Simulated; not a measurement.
# Polarisability and absorbance of two-dimensional TaCl3O (model structure), part 2 of 2

Wanted: the polarisability per area and the absorbance of a TaCl3O (model structure) sheet. The cell was made here by substitution or stacking, whether or not such a phase is known.

DFT, PBE, plane-wave PAW, default files, scalar-relativistic, independent-particle optical response without local fields.

So far: The starting structure; Relaxation.

**3. Ground state and bands**

First the ground state: is it a metal or has it a gap?

This step: DFT, PBE, plane-wave PAW, default files, scalar-relativistic, ground state.

The cell differs from the one that the last finished run ended in (c 33.688 → 19.660 Å).

Contents of input.yaml:

```yaml
crystal:
  lattice:
    - [4.9832620352, 0.0, 0.0]
    - [4.9832620352, 3.8653881772, 0.0]
    - [0.0, 0.0, 19.66]
  atoms:
    - { symbol: Ta, position: [0.0, 0.0, 0.5] }
    - { symbol: Cl, position: [0.0, 0.0, 0.6184473966] }
    - { symbol: Cl, position: [0.5, 0.0, 0.5] }
    - { symbol: Cl, position: [0.0, 0.0, 0.3815526034] }
    - { symbol: O, position: [0.5, 0.5, 0.5] }
kpoints:
  mp_grid: { grid: [9, 9, 1] }
  band_path:
    path:
      - [0.0, 0.0, 0.0]
      - [0.0, 0.5, 0.0]
      - [-0.5, 0.0, 0.0]
      - [-0.5, -0.5, 0.0]
      - [0.0, 0.0, 0.0]
      - [-0.5, 0.0, 0.0]
    npoints: 12
scf:
  occupations: { method: fermi_dirac, width: 0.05 }
  n_extra_bands: 9
hamiltonian:
  xc: pbe
  pseudopotentials: { kind: paw }
output:
  forces: true
  stress: true
  populations: true
  write_bands: true
```

Started as:

```console
$ dft run input.yaml --threads 4 --pin off --max-ram 8192MiB --backend cpu --events-out ev --progress --plain --runs-dir out
```

Numbers of over 12 decimals in the logs are rounded to 6 here.

What it wrote:

```text
[...]
Crystal: 5 atoms, lattice volume = 378.696 Å³
Basis set: ecut = 420 eV, 7453 PW (Γ), exchange–correlation on 72×90×270 points (8 copies of the dense FFT grid, shifted against one another)
Bands: 29, of which v1, the nominal top of the filled ones, is band 20 counted from 1 (19 counted from 0)
Symmetry: 8 space group operations
[...]
k-points: 25 of 81
[...]
SCF iter   1: F=—  HF=-13744.020797 eV  |F-HF|=—  |Δ(HF+E_count)|=         —  Δρ=1.30e-3  dr2=9.27e-3  ethr=1.77e-3  ⟨swp⟩=7.3  Hψ=3856  notcnv=0  defer=10
[...]
SCF iter   8: F=-13744.024866 eV  HF=-13744.024866 eV  |F-HF|=1.20e-8  |Δ(HF+E_count)|=   3.98e-8  Δρ=1.10e-6  dr2=2.79e-9  ethr=2.50e-10  ⟨swp⟩=3.2  Hψ=2494  notcnv=0
SCF 1 converged in 8 iterations: F = -13744.024866 eV  dr2 = 2.79e-9
[...]
NSCF: frozen V_eff on 61 k-points
SCF converged after 8 iterations
Free energy (F): -13744.024866 eV
[...]
Internal energy: -13744.024866 eV  (E = F + TS)
E sigma→0 (E₀):  -13744.024866 eV
Entropy (-TS):   -0.000000 eV (-0.000 meV/atom)
Fermi energy:    -3.777869 eV
[...]
--- Forces (eV/Å), atoms counted from 1 ---
  atom   1  Ta     0.00000000     0.00000000     0.00000000
  atom   2  Cl     0.00000000     0.00000000    -0.00012838
  atom   3  Cl     0.00000000     0.00000000     0.00000000
  atom   4  Cl     0.00000000     0.00000000     0.00012838
  atom   5  O      0.00000000     0.00000000     0.00000000
  max |Σ_I F_I| component: 1.58e-29 eV/Å
--- Stress (GPa, compression-positive) ---
       -0.002349       0.000000       0.000000
        0.000000      -0.000337       0.000000
        0.000000       0.000000      -0.000335
  P = ⅓ Tr σ = -0.0010 GPa (-0.010 kbar)
--- Band table (eV; the first three rows and the last of 25) ---
  k-point 0: bands = [... 16 lower, -5.5716, -5.2385, -5.2210, -4.7054, -3.0371, -2.1198, -2.0627, -1.5005, ... 5 higher]
  k-point 1: bands = [... 16 lower, -5.6413, -5.2273, -4.8883, -4.8598, -2.5387, -2.1099, -2.0295, -1.3065, ... 5 higher]
  k-point 2: bands = [... 16 lower, -5.6205, -5.1950, -5.1708, -4.6907, -2.0846, -1.9752, -1.5219, -0.7064, ... 5 higher]
  k-point 24: bands = [... 16 lower, -5.4741, -5.2490, -5.0053, -4.7040, -1.7264, -1.4901, -1.4515, 1.9622, ... 5 higher]
--- Löwdin populations: 5 sites ---
  site symbol       q [e]
     0     Ta     11.5690
     1     Cl      7.2234
     2     Cl      7.2067
     3     Cl      7.2234
     4      O      6.5992
  spilling = 0.004459 (of n_electrons = 40.000000)
```

Elapsed: 8.3 s, on 4 threads of Intel Xeon Platinum 8375C at 2.90GHz (Ice Lake), shared host; peak memory 0.98 GiB.

Reading the cycles: dr2 is the Hartree energy of the density residual (eV), the measure of convergence; HF is the Harris–Foulkes estimate of the energy, which meets the free energy F at convergence.

Numbers from this step:

* free energy: -13744.0249 eV
* Fermi energy: -3.778 eV
* gap by band count: 1.647 eV
* electrons: 40
* symmetry operations: 8
* gap on the path: 1.646 eV
* least direct gap on the path: 1.668 eV

There is a gap, 1.65 eV on the path, so no carriers' term is needed.

Electronic bands along the path, in eV, zero at the Fermi level; v1 is the highest filled band, c1 the lowest empty one:

```tsv
point	v4	v3	v2	v1	c1	c2	c3	c4
Γ	-1.79	-1.46	-1.44	-0.93	0.74	1.66	1.72	2.28
halfway	-1.83	-1.47	-1.41	-0.91	1.70	1.81	2.52	3.27
X	-1.90	-1.74	-1.35	-1.10	1.74	1.87	3.99	4.52
halfway	-1.89	-1.55	-1.38	-1.09	2.03	3.99	4.19	4.53
S	-1.86	-1.67	-1.12	-1.08	2.45	4.53	4.54	5.98
halfway	-1.64	-1.50	-1.17	-0.91	2.40	3.18	3.28	5.90
Y	-1.70	-1.47	-1.22	-0.93	2.09	2.29	2.36	5.79
halfway	-1.61	-1.61	-1.39	-0.93	1.42	1.93	2.28	3.89
Γ	-1.79	-1.46	-1.44	-0.93	0.74	1.66	1.72	2.28
halfway	-1.61	-1.47	-1.44	-0.91	1.98	2.75	3.27	4.01
S	-1.86	-1.67	-1.12	-1.08	2.45	4.53	4.54	5.98
```

**4. Spectrum**

With the density converged, the vertical transitions are summed over the zone.

This step: DFT, PBE, plane-wave PAW, default files, scalar-relativistic, independent-particle optical response without local fields.

input.yaml, the sections that differ from step 3:

```yaml
kpoints:
  mp_grid: { grid: [9, 9, 1] }
scf:
  occupations: { method: fixed }
output:
  optics:
    e_range: [0, 20]
    de: 0.05
    sigma: 0.1
    nscf_kmesh: { grid: [12, 12, 1] }
    bands: { spectra_wanted_up_to: 20 }
# crystal, hamiltonian: as in step 3
```

What it wrote:

```text
[...]
Crystal: 5 atoms, lattice volume = 378.696 Å³
Basis set: ecut = 420 eV, 7453 PW (Γ)
Bands: 25, of which v1, the nominal top of the filled ones, is band 20 counted from 1 (19 counted from 0)
Symmetry: 8 space group operations
[...]
k-points: 25 of 81
[...]
SCF iter   1: F=—  HF=-13744.021718 eV  |F-HF|=—  |Δ(HF+E_count)|=         —  Δρ=1.31e-3  dr2=9.01e-3  ethr=1.77e-3  ⟨swp⟩=5.4  Hψ=2683  notcnv=0  defer=67
[...]
SCF iter  10: F=-13744.025096 eV  HF=-13744.025096 eV  |F-HF|=1.09e-11  |Δ(HF+E_count)|=  1.35e-10  Δρ=3.00e-8  dr2=3.30e-12  ethr=1.00e-12  ⟨swp⟩=12.9  Hψ=2531  notcnv=0
SCF 1 converged in 10 iterations: F = -13744.025096 eV  dr2 = 3.30e-12
[...]
output.optics: what the bands over the 118 summed would add to eps1, eps2 and the energy-loss function is held between a lower and an upper bound (6 Lanczos steps). eps1, eps2 and their loss function (loss_summed_bands) are given on every row as the summed bands alone make them. Along an axis, on a row where the two bounds hold the loss function to about 1 % of the greater of itself and 0.5 % of |1/eps|, its cell (loss_completed) is given, with the completed eps1 and eps2 that it is formed of (a cell that is left empty reads nan in the table and null in the record). The two bounds hold it so along every axis on all 401 rows up to 20.000 eV. [rest of the remark cut]
SCF converged after 10 iterations
Free energy (F): -13744.025096 eV
[...]
Internal energy: -13744.025096 eV  (E = F + TS)
E sigma→0 (E₀):  -13744.025096 eV
Fermi energy:    -4.684292 eV
[...]
--- Band table (eV; the first three rows and the last of 25) ---
  k-point 0: bands = [... 16 lower, -5.5716, -5.2385, -5.2210, -4.7054, -3.0371, -2.1199, -2.0628, -1.5005, ... 1 higher]
  k-point 1: bands = [... 16 lower, -5.6413, -5.2273, -4.8883, -4.8598, -2.5387, -2.1100, -2.0295, -1.3066, ... 1 higher]
  k-point 2: bands = [... 16 lower, -5.6205, -5.1951, -5.1708, -4.6907, -2.0847, -1.9752, -1.5219, -0.7064, ... 1 higher]
  k-point 24: bands = [... 16 lower, -5.4741, -5.2490, -5.0053, -4.7040, -1.7264, -1.4902, -1.4516, 1.9622, ... 1 higher]
```

Wall time 77 s (4 threads); peak memory 2.4 GiB.

Numbers from this step:

```
static polarisability along x                         : 1.884 Å
onset (0.5 % absorbance, or the direct gap if higher) : 2.669 eV
strongest absorbance peak                             : 3.459 eV
peak absorbance                                       : 17.45 %
least direct gap on the mesh                          : 1.668 eV
bands summed                                          : 118
spectra valid up to                                   : 26.23 eV
program's estimate of the k-sum error in Im epsilon   : 0.13 %
electrons in the f-sum                                : 30.75
```

The absorbance of the free sheet has structure finer than the step of the table below, so its rows give means over 0.5 eV, whole bins alone (the curve runs from 0 to 20 eV). Peaks (eV: height): E ∥ x 3.45: 17.4, 6.45: 14.9, 10.25: 12.9, 11.85: 11.9, 15.35: 13.2; E ∥ y 3.65: 19.3, 8.90: 6.90, 11.20: 13.4, 12.60: 14.2, 13.80: 13.0, 16.00: 13.5.

The absorbance of the free sheet by photon energy; means over each step:

```tsv
photon energy (eV)	E ∥ x (%)	E ∥ y (%)
1.0	0	0
1.5	0.00462	0
2.0	0.0259	0.00712
2.5	0.197	0.257
3.0	2.17	2.88
3.5	9.55	10.1
4.0	3.79	8.22
4.5	3.17	6.08
5.0	2.70	3.46
5.5	2.51	2.54
6.0	3.93	1.28
6.5	11.1	0.711
7.0	5.75	1.88
7.5	4.25	1.77
8.0	3.64	3.16
8.5	4.46	4.72
9.0	4.33	6.19
9.5	6.00	5.27
10.0	10.0	5.82
10.5	10.2	5.96
11.0	9.03	10.2
11.5	8.19	10.9
12.0	10.1	12.4
12.5	7.63	13.8
13.0	7.29	12.5
13.5	7.55	11.1
14.0	9.09	11.6
14.5	11.0	11.1
15.0	12.1	11.7
15.5	11.2	11.3
16.0	8.64	12.6
16.5	5.01	10.3
17.0	4.33	8.55
17.5	4.01	8.61
18.0	4.20	6.78
18.5	4.08	5.16
19.0	3.48	5.58
19.5	3.96	4.00
```

The Im polarisability per area has structure finer than the step of the table below, so its rows give means over 0.5 eV, whole bins alone (the curve runs from 0 to 20 eV). Peaks (eV: height): E ∥ x 3.45: 9.69, 6.40: 4.34, 10.25: 2.28; E ∥ y 3.65: 10.4, 11.20: 2.18.

The Im polarisability per area by photon energy; means over each step:

```tsv
photon energy (eV)	E ∥ x (Å)	E ∥ y (Å)
1.0	0	0
1.5	0.00431	1.1e-5
2.0	0.0204	0.00512
2.5	0.117	0.155
3.0	1.15	1.55
3.5	4.98	5.22
4.0	1.55	3.59
4.5	1.14	2.28
5.0	0.873	1.13
5.5	0.735	0.752
6.0	1.07	0.341
6.5	3.07	0.173
7.0	1.38	0.430
7.5	0.932	0.378
8.0	0.744	0.640
8.5	0.863	0.915
9.0	0.792	1.16
9.5	1.06	0.920
10.0	1.75	0.972
10.5	1.71	0.952
11.0	1.42	1.64
11.5	1.22	1.67
12.0	1.49	1.86
12.5	1.04	2.03
13.0	0.951	1.73
13.5	0.951	1.46
14.0	1.12	1.48
14.5	1.35	1.36
15.0	1.44	1.39
15.5	1.29	1.30
16.0	0.936	1.42
16.5	0.505	1.10
17.0	0.419	0.867
17.5	0.376	0.851
18.0	0.383	0.637
18.5	0.362	0.464
19.0	0.298	0.490
19.5	0.333	0.337
```

Re polarisability per area against photon energy:

```tsv
photon energy (eV)	E ∥ x (Å)	E ∥ y (Å)
0	1.88	2.03
1	1.97	2.13
2	2.35	2.59
3	4.04	3.67
4	0.204	-1.01
5	0.691	-0.436
6	1.81	-0.00343
7	-0.294	0.794
8	0.313	1.18
9	0.547	0.643
10	0.925	0.917
11	0.0526	1.62
12	-0.438	0.414
13	-0.0487	-0.202
14	0.0408	-0.389
15	-0.400	-0.417
16	-1.03	-0.572
17	-0.698	-0.780
18	-0.503	-0.847
19	-0.415	-0.736
20	-0.406	-0.681
```

**5. Static response with local fields**

Perturbation theory gives the static response with local fields and the functional's kernel, and it needs no empty bands.

This step: DFT, PBE, plane-wave PAW, default files, scalar-relativistic, static field response by perturbation theory with local fields.

input.yaml, the sections that differ from step 4:

```yaml
crystal:
  lattice:
    - [4.9832620352, 0.0, 0.0]
    - [4.9832620352, 3.8653881772, 0.0]
    - [0.0, 0.0, 19.66]
  atoms:
    - { symbol: Ta, position: [0.0, 0.0, 0.5] }
    - { symbol: Cl, position: [0.0, 0.0, 0.6184473966] }
    - { symbol: Cl, position: [0.5, 0.0, 0.5] }
    - { symbol: Cl, position: [0.0, 0.0, 0.3815526034] }
    - { symbol: O, position: [0.5, 0.5, 0.5] }
  periodic: [true, true, false]
dielectric: {}
# kpoints, scf, hamiltonian: as in step 4
# output: removed
```

What it wrote:

```text
[...]
Warning: crystal.symmetry: narrowed to the stabiliser of the run's FFT grids — unitary ops 8 → 4. A dielectric: run reduces its k-points by its symmetry operations and, unless it solves one direction alone, fills in the field directions that it does not solve by them, which is exact only for operations that map its FFT grids onto themselves: under any other, a row that it fills in would bear another direction's share of the grids' error, or an atom's Born charges a like atom's. Excluded: 4 operations. The run can therefore solve more perturbations, solve them on more k-points, or both, and cost more. [rest of the remark cut]
[...]
Crystal: 5 atoms, lattice volume = 637.863 Å³
Basis set: ecut = 420 eV, 12543 PW (Γ), exchange–correlation on 96×96×450 points (8 copies of the dense FFT grid, shifted against one another)
Bands: 25, of which v1, the nominal top of the filled ones, is band 20 counted from 1 (19 counted from 0)
Symmetry: 8 space group operations
k-points: 41 of 81 (irreducible under 1 space group operation, time reversal used)
[...]
SCF iter   1: F=—  HF=-13744.022365 eV  |F-HF|=—  |Δ(HF+E_count)|=         —  Δρ=1.01e-3  dr2=8.86e-3  ethr=1.77e-3  ⟨swp⟩=7.0  Hψ=5585  notcnv=0  defer=116
[...]
SCF iter  10: F=-13744.024825 eV  HF=-13744.024825 eV  |F-HF|=4.73e-11  |Δ(HF+E_count)|=   2.91e-9  Δρ=1.30e-7  dr2=8.46e-11  ethr=1.00e-12  ⟨swp⟩=20.0  Hψ=5322  notcnv=0
SCF 1 converged in 10 iterations: F = -13744.024825 eV  dr2 = 8.46e-11
[...]
DFPT response loops at Γ: preconditioner auto → none (the input reference at scf.mixing.eps_inf says where Resta's filter doesn't serve); β = 0.50; Broyden in place of MSR1
── the response to a field inside a basis, on 10×10×1 k-points: an SCF that follows is theirs, and a resumed run solves both again ──
Bands: 21, of which v1, the nominal top of the filled ones, is band 20 counted from 1 (19 counted from 0)
k-points: 30 of 100 (irreducible under 4 space group operations)
[...]
Eigensolver: Dense (30 Hₖ)
SCF iter   1: F=—  HF=-13744.015249 eV  |F-HF|=—  |Δ(HF+E_count)|=         —  Δρ=6.42e-5  dr2=6.31e-6  ethr=1.00e-1
[...]
SCF iter   4: F=-13744.015255 eV  HF=-13744.015255 eV  |F-HF|=3.71e-9  |Δ(HF+E_count)|=   1.97e-7  Δρ=1.52e-6  dr2=1.79e-8  ethr=2.92e-9
SCF 1 converged in 4 iterations: F = -13744.015255 eV  dr2 = 1.79e-8
[...]
SCF converged after 10 iterations
Free energy (F): -13744.024825 eV
[...]
Internal energy: -13744.024825 eV  (E = F + TS)
E sigma→0 (E₀):  -13744.024825 eV
Fermi energy:    -8.001464 eV
[...]
--- Band table (eV; the first three rows and the last of 41) ---
  k-point 0: bands = [... 16 lower, -8.8888, -8.5557, -8.5382, -8.0226, -6.3542, -5.4370, -5.3799, -4.8177, ... 1 higher]
  k-point 1: bands = [... 16 lower, -8.9585, -8.5445, -8.2054, -8.1770, -5.8559, -5.4271, -5.3467, -4.6237, ... 1 higher]
  k-point 2: bands = [... 16 lower, -8.9377, -8.5122, -8.4880, -8.0079, -5.4018, -5.2924, -4.8391, -4.0236, ... 1 higher]
  k-point 40: bands = [... 16 lower, -8.9489, -8.7560, -8.2341, -8.1632, -4.6807, -2.6834, -2.6379, -1.2141, ... 1 higher]
--- Dielectric response (ions clamped): 3 representative field directions + reference, inside a basis on a mesh of 100 k-points (Σ response iterations 15) ---
  ε∞ (high-frequency dielectric tensor):
        1.642316     0.000000     0.000000
        0.000000     1.717569     0.000000
        0.000000     0.000000     1.155746
  α∞ (the layer's polarisability for a field applied outside it; Å, Gaussian; ε∞ is over the cell's 33.115 Å):
        1.692621     0.000000     0.000000
        0.000000     1.890927     0.000000
        0.000000     0.000000     0.410419
  Born effective charges Z* (e; rows j = field, columns β = displacement):
    site 0:
         7.38090    0.00000    0.00000
         0.00000   10.52741    0.00000
        -0.00000    0.00000    1.39441
    site 1:
        -0.69284    0.00000    0.00000
        -0.00000   -0.57938   -0.00000
        -0.00000    0.00000   -0.55491
    site 2:
        -4.62827    0.00000    0.00000
         0.00000   -0.36997    0.00000
        -0.00000    0.00000   -0.05705
    site 3:
        -0.69284    0.00000    0.00000
        -0.00000   -0.57938    0.00000
         0.00000    0.00000   -0.55491
    site 4:
        -1.36695    0.00000    0.00000
         0.00000   -8.99868    0.00000
        -0.00000    0.00000   -0.22753
  Z* charge neutrality: 4.377e-3 e pre-enforcement
  solved inside a basis spanned on kpoints, on 10×10×1 k-points, its susceptibility summed on 14×10×1: ε∞ is read to err by 6.0e-3, Z* by 6.6e-2 e (field_mesh: kpoints solves on kpoints); Z* is corrected for what the basis lacks
```

Wall time 2.8 min (4 threads); peak memory 3.9 GiB.

Read-outs, printed or worked out from the files:

| Item | Value |
| --- | --- |
| static polarisability along x | 1.693 Å |

Polarisability per area with local fields (Å):

```
1.69 0.00 0.00
0.00 1.89 0.00
0.00 0.00 0.41
```

Diagonal elements. Born, by row:

```tsv
atom	Z*xx (e)	Z*yy (e)	Z*zz (e)
Ta1	7.381	10.53	1.394
Cl2	-0.693	-0.579	-0.555
Cl3	-4.628	-0.37	-0.057
Cl4	-0.693	-0.579	-0.555
O5	-1.367	-8.999	-0.228
```

The principal values of the polarisability per area with local fields are 0.41, 1.69 and 1.89 Å.

**6. Summary of results**

| Property | Result |
| --- | --- |
| gap on the path | 1.65 eV |
| least direct gap on the path | 1.67 eV |
| static polarisability along x | 1.88 Å |
| onset (0.5 % absorbance, or the direct gap if higher) | 2.67 eV |
| strongest absorbance peak | 3.46 eV |
| peak absorbance | 17.4 % |
| static polarisability along x (static response with local fields) | 1.69 Å |

**Reading.** At this level (PBE, independent particles) the TaCl3O sheet has a static in-plane polarisability of 1.88 Å (1.69 Å with local fields) and absorbs 0.0 % of green light at normal incidence (E ∥ x). The gap on the path, 1.65 eV, is indirect by a hair: the least direct gap lies 23 meV higher. The absorbance passes 0.5 % only at 2.67 eV, 1.00 eV above the least direct gap: the lowest transitions are weak or forbidden for this polarisation, or few states take part. In the base run the highest peak of the absorbance is 17.4 % of normally incident light, at 3.46 eV (E ∥ x, up to 20 eV). With local fields and the functional's kernel the static response is 1.69 against 1.88 for independent particles (-10 %). In the base spectrum excitons and phonon-assisted transitions are missing, and so are local fields; PBE gaps are as a rule too small, which pulls the onset down and the polarisability up. In the base run ε includes the program's bounded estimate of what the bands above those summed add. Spin-orbit coupling is left out although heavy atoms are present. In the base run the cell is 19.7 Å high, and the in-plane polarisability is (ε − 1) times that height over 4π; a run in another cell uses its own height.

[Logs are printed without paths, hosts, clocks, repeated set-up lines and the standing remarks that a program may print on its own settings, such as how far it seeks lower states.]

[Hosts, paths, dates, database ids (printed as entryN), source tags and the programs' standing remarks are cut or masked in the printed files.]
